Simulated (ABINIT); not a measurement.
# K2S (Fm-3m): G0W0 in ABINIT against the wavefunction cutoff in GW, part 2 of 2

How does the gap of K2S (Fm-3m) converge in the wavefunction cutoff in GW?

ABINIT 10.8.3; PBE and many-body steps on it, plane waves. Known limits of the many-body steps: not at the basis limit; coarse k mesh.

So far. Step 2 (Screening, 2×2×2 mesh, 53 bands, screening to 106.1 eV): Local fields lower ε∞ by 19 %. On a Γ-centred mesh this coarse the value itself is usually too large, while a short band sum pulls it down. Step 5 (16.5 Ha): The gap on the mesh goes from 2.40 eV to 3.64 eV, a correction of +1.24 eV.

## 6. Screening, 2×2×2 mesh, 53 bands, screening to 106.1 eV

This step: RPA screening on PBE, plane waves, norm-conserving pseudopotentials.

Input file run.abi:

```
acell 3*1.0 Angstrom
rprim 
  -0.000000000000 3.695500000000 3.695500000000
  3.695500000000 -0.000000000000 3.695500000000
  3.695500000000 3.695500000000 -0.000000000000
ntypat 2
znucl 19 16
natom 3
typat 1 1 2
xred 
  0.250000000000 0.250000000000 0.250000000000
  0.750000000000 0.750000000000 0.750000000000
  0.000000000000 0.000000000000 0.000000000000
pp_dirpath "pseudos"
pseudos "K.upf, S.upf"
ecut 33
ngkpt 2 2 2
nshiftk 1
shiftk 0 0 0
kptopt 1
chksymbreak 0
istwfk *1
occopt 1
irdwfk 1
optdriver 3
nband 53
ecuteps 3.9
inclvkb 2
awtr 1
symchi 1
ecutwfn 24.8
indata_prefix "in"
outdata_prefix "out"
tmpdata_prefix "tmp"
```

On the command line:

```bash
$ OMP_NUM_THREADS=1 mpirun -n 4 abinit run.abi > log
```

Log:

```text
.Version 10.8.3 of ABINIT. v10.8.2 released Aug 2026.

 Symmetries : space group Fm -3 m (#225); Bravais cF (face-center cubic)
[... echo of the input left out ...]
== DATASET  1 ==================================================================
-   mpi_nproc: 4, omp_nthreads: 1 (-1 if OMP is not activated)

--- !DatasetInfo
iteration_state: {dtset: 1, }
dimensions: {natom: 3, nkpt: 3, mband: 53, nsppol: 1, nspinor: 1, nspden: 1, mpw: 4044, }
cutoff_energies: {ecut:  24.8, pawecutdg:  -1.0, }
[...]
--------------------------------------------------------------------------------
[... chi0 elements left out ...]
 For q-point:  0.000010 0.000020 0.000030
  dielectric constant =   3.5002
  dielectric constant without local fields =   4.2825

  Average fulfillment of the sum rule on Im[epsilon] for q-point    1 :     48.64  [%]
[... wings left out ...]
  q-point number  2        q = ( 0.500000, 0.000000, 0.000000) [r.l.u.]
--------------------------------------------------------------------------------
[... chi0 elements left out ...]
  Average fulfillment of the sum rule on Im[epsilon] for q-point    2 :     58.47  [%]

 [... 1 further q-points ...]
```

Elapsed: 3.4 s, on 4 MPI ranks of Arm Neoverse V2, shared host; peak memory 0.52 GiB.

This step gave:

```yaml
eps_infinity_with_local_fields_on_this_mesh_along_the_program_s_q_direction: 3.500
the_same_without_local_fields: 4.282
plasma_frequency: 18.11 eV
plane_waves_in_the_screening_matrix: 259
```

## 7. 24.8 Ha

This step: G0W0 on PBE, plane waves, norm-conserving pseudopotentials.

Changes to run.abi since step 6:

```diff
@@ -24,8 +24,17 @@
 irdwfk 1
-optdriver 3
+optdriver 4
 nband 53
+gwcalctyp 0
+ecutsigx 24.8
+symsigma 1
+nkptgw 2
+kptgw 
+  0.5000000000 0.5000000000 0.0000000000
+  0.0000000000 0.0000000000 0.0000000000
+bdgw 
+  11 14
+  10 15
 ecuteps 3.9
-inclvkb 2
-awtr 1
-symchi 1
+irdscr 1
+ppmodel 1
 ecutwfn 24.8
```

Log:

```text
.Version 10.8.3 of ABINIT. v10.8.2 released Aug 2026.

 Symmetries : space group Fm -3 m (#225); Bravais cF (face-center cubic)
[... echo of the input left out ...]
== DATASET  1 ==================================================================
-   mpi_nproc: 4, omp_nthreads: 1 (-1 if OMP is not activated)

--- !DatasetInfo
iteration_state: {dtset: 1, }
dimensions: {natom: 3, nkpt: 3, mband: 53, nsppol: 1, nspinor: 1, nspden: 1, mpw: 4044, }
cutoff_energies: {ecut:  24.8, pawecutdg:  -1.0, }
[...]
Band     E0 <VxcDFT>   SigX SigC(E0)      Z dSigC/dE  Sig(E)    E-E0       E
[...]
14   7.147  -8.988  -4.067  -2.661   0.838  -0.194  -7.096   1.893   9.040
       15   7.147  -8.988  -4.067  -2.661   0.838  -0.194  -7.096   1.893   9.040

== END DATASET(S) ==============================================================
================================================================================

 -outvars: echo values of variables after computation  --------
           etotal      0.0000000000E+00
            nband          53
             nkpt           3
          spgroup         225
 [... the other variables as echoed above ...]

 Calculation completed.
```

Run time: 3.8 s. Hardware: 4 MPI ranks; peak memory 0.62 GiB.

Numbers from this step:

```yaml
g0w0_gap_on_the_points_computed: 3.635 eV
starting_gap_on_the_mesh: 2.395 eV
k_of_the_valence_top: 0.5, 0.5, 0
k_of_the_conduction_bottom: 0, 0, 0
least_direct_g0w0_gap_on_the_computed_points: 3.830 eV
```

Against the run before, the gap moves by −0.004 eV.

## 8. Screening, 2×2×2 mesh, 53 bands, screening to 106.1 eV

This step: RPA screening on PBE, plane waves, norm-conserving pseudopotentials.

Changes to run.abi since step 7:

```diff
@@ -24,18 +24,8 @@
 irdwfk 1
-optdriver 4
+optdriver 3
 nband 53
-gwcalctyp 0
-ecutsigx 24.8
-symsigma 1
-nkptgw 2
-kptgw 
-  0.5000000000 0.5000000000 0.0000000000
-  0.0000000000 0.0000000000 0.0000000000
-bdgw 
-  11 14
-  10 15
 ecuteps 3.9
-irdscr 1
-ppmodel 1
-ecutwfn 24.8
+inclvkb 2
+awtr 1
+symchi 1
 indata_prefix "in"
```

Log:

```text
.Version 10.8.3 of ABINIT. v10.8.2 released Aug 2026.

 Symmetries : space group Fm -3 m (#225); Bravais cF (face-center cubic)
[... echo of the input left out ...]
== DATASET  1 ==================================================================
-   mpi_nproc: 4, omp_nthreads: 1 (-1 if OMP is not activated)

--- !DatasetInfo
iteration_state: {dtset: 1, }
dimensions: {natom: 3, nkpt: 3, mband: 53, nsppol: 1, nspinor: 1, nspden: 1, mpw: 6218, }
cutoff_energies: {ecut:  33.0, pawecutdg:  -1.0, }
[...]
--------------------------------------------------------------------------------
[... chi0 elements left out ...]
 For q-point:  0.000010 0.000020 0.000030
  dielectric constant =   3.5004
  dielectric constant without local fields =   4.2826

  Average fulfillment of the sum rule on Im[epsilon] for q-point    1 :     48.64  [%]
[... wings left out ...]
  q-point number  2        q = ( 0.500000, 0.000000, 0.000000) [r.l.u.]
--------------------------------------------------------------------------------
[... chi0 elements left out ...]
  Average fulfillment of the sum rule on Im[epsilon] for q-point    2 :     58.47  [%]

 [... 1 further q-points ...]
```

Wall time 4.2 s (4 MPI ranks); peak memory 0.65 GiB.

Numbers from this step:

* ε∞ with local fields, on this mesh, along the program's q direction: 3.500
* the same without local fields: 4.283
* plasma frequency: 18.11 eV
* plane waves in the screening matrix: 259

## 9. 33 Ha

This step: G0W0 on PBE, plane waves, norm-conserving pseudopotentials.

Changes to run.abi since step 8:

```diff
@@ -24,8 +24,17 @@
 irdwfk 1
-optdriver 3
+optdriver 4
 nband 53
+gwcalctyp 0
+ecutsigx 33
+symsigma 1
+nkptgw 2
+kptgw 
+  0.5000000000 0.5000000000 0.0000000000
+  0.0000000000 0.0000000000 0.0000000000
+bdgw 
+  11 14
+  10 15
 ecuteps 3.9
-inclvkb 2
-awtr 1
-symchi 1
+irdscr 1
+ppmodel 1
 indata_prefix "in"
```

Log:

```text
.Version 10.8.3 of ABINIT. v10.8.2 released Aug 2026.

 Symmetries : space group Fm -3 m (#225); Bravais cF (face-center cubic)
[... echo of the input left out ...]
== DATASET  1 ==================================================================
-   mpi_nproc: 4, omp_nthreads: 1 (-1 if OMP is not activated)

--- !DatasetInfo
iteration_state: {dtset: 1, }
dimensions: {natom: 3, nkpt: 3, mband: 53, nsppol: 1, nspinor: 1, nspden: 1, mpw: 6218, }
cutoff_energies: {ecut:  33.0, pawecutdg:  -1.0, }
[...]
Band     E0 <VxcDFT>   SigX SigC(E0)      Z dSigC/dE  Sig(E)    E-E0       E
[...]
14   7.147  -8.988  -4.067  -2.662   0.838  -0.194  -7.096   1.892   9.039
       15   7.147  -8.988  -4.067  -2.662   0.838  -0.194  -7.096   1.892   9.039

== END DATASET(S) ==============================================================
================================================================================

 -outvars: echo values of variables after computation  --------
           etotal      0.0000000000E+00
            nband          53
             nkpt           3
          spgroup         225
 [... the other variables as echoed above ...]

 Calculation completed.
```

Wall time 4.2 s (4 MPI ranks); peak memory 0.75 GiB; 16 s of CPU time.

This step gave:

| Property | Result |
| --- | --- |
| G0W0 gap on the points computed | 3.634 eV |
| starting gap on the mesh | 2.395 eV |
| k of the valence top | 0.5, 0.5, 0 |
| k of the conduction bottom | 0, 0, 0 |
| least direct G0W0 gap on the computed points | 3.829 eV |

Against the run before, the gap moves by −0.001 eV.

## 10. The runs together

Times are wall times on 4 MPI ranks of Arm Neoverse V2, shared host, good to a factor of about two. A run's time includes the screening step that it read.

| run | mesh | bands | screening cutoff (eV) | DFT gap (eV) | gap on the mesh (eV) | direct (eV) | ε∞ used | time |
| --- | --- | --- | --- | --- | --- | --- | --- | --- |
| 9.9 Ha | 2×2×2 | 53 | 106.1 | 2.395 | 3.627 | 3.828 | 3.51 | 5.8 s |
| 16.5 Ha | 2×2×2 | 53 | 106.1 | 2.395 | 3.639 | 3.835 | 3.50 | 6.4 s |
| 24.8 Ha | 2×2×2 | 53 | 106.1 | 2.395 | 3.635 | 3.830 | 3.50 | 7.2 s |
| 33 Ha | 2×2×2 | 53 | 106.1 | 2.395 | 3.634 | 3.829 | 3.50 | 8.4 s |

## 11. Summary of results

| Quantity | Value |
| --- | --- |
| 9.9 Ha | 3.627 eV |
| 16.5 Ha | 3.639 eV |
| 24.8 Ha | 3.635 eV |
| 33 Ha | 3.634 eV |
| known limits | not at the basis limit; coarse k mesh |

What this shows: The setting moved: wavefunction cutoff in GW. From 9.9 Ha to 33 Ha the gap moves by +0.01 eV. It holds to 0.03 eV from 9.9 Ha on. Bands and screening cutoff are coupled, so a series along one setting does not show full convergence. The exchange cutoff follows the wavefunction cutoff here. Bands and cutoff are finite, so the gap is not at the basis limit. The miss can reach some tenths of an eV and take either sign; the mesh is an error of its own. In the G0W0 runs levels were corrected at 2 k points alone, so a gap called «on the mesh» is the least over those, and an edge elsewhere would be missed. The 2×2×2 mesh is coarse for this cell, which bears on the long-range parts of exchange and screening.

[Paths, hosts, dates, memory and timing lines, banners, echoed tables and standing remarks are left out of the program output.]

[Logs are printed without paths, hosts, clocks, repeated set-up lines and the standing remarks that a program may print on its own settings, such as how far it seeks lower states.]

[Runs of the session that timed out or met a known fault of the program may be left out.]

[Hosts, paths, dates, database ids (printed as entryN), source tags and the programs' standing remarks are cut or masked in the printed files.]

[G0W0 gaps are taken among the corrected bands and points alone; a level outside them can change the order at an edge.]

[Where the unnamed code stands beside ABINIT at settings called matched, ABINIT's density can come from a denser mesh and the files from another edition; pairs whose starting gaps differed by over 0.03 eV were left out, so agreement reads better than it is.]
